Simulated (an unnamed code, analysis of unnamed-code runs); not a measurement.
Computed results, one entry a study.

## Does the charge change how O moves in SnO2 (P4_2/mnm)?

The cell holds 71 atoms: 24 Sn and 47 O. Cell: a = 9.537 Å, b = 9.537 Å, c = 9.637 Å, α = 90.0°, β = 90.0°, γ = 90.0°. It derives from SnO2 (space group P4_2/mnm). Nearest the centre at fractional (0.375, 0.472, 0.417): Sn61 at 1.44 Å, O12 at 1.45 Å, O44 at 2.36 Å, Sn7 at 2.58 Å, Sn67 at 2.68 Å, O18 at 2.68 Å, O22 at 2.72 Å, O28 at 2.80 Å.

```yaml
method: plane-wave PAW DFT, PBEsol; nudged elastic band between two relaxed defect structures (and 2 further levels or steps)
program: the unnamed code and analysis of the unnamed code runs 0.2.0
settings_of_one_run: cutoff 420 eV, 1×1×1 k-mesh, hop length ideal 2.92526 Å, images 5, climbing True, optimiser quadratic models, initial path idpp, NEB f tol 0.04 eV/Å
cost: 2 runs, 42 min in all on 4 threads of Arm Neoverse V1, shared host (the runs of this entry)
notes: One k-point samples the zone, so gaps and level spacings can miss the band edges. The program’s warnings: symmetry auto disabled. Keep in mind: one k-point off the zone centre stands for the whole zone; spin–orbit coupling, which can matter with heavy atoms, is left out.
barrier_at_charge_plus_2: 1.26 eV
barrier_at_charge_0: 1.80 eV
```

The barrier is lowest at charge +2 (1.26 eV) and highest at 0 (1.80 eV). No image-charge correction is applied.

[Logs are printed without paths, hosts, clocks, repeated set-up lines and the standing remarks that a program may print on its own settings, such as how far it seeks lower states.]

[Hosts, paths, dates, database ids (printed as entryN), source tags and the programs' standing remarks are cut or masked in the printed files.]
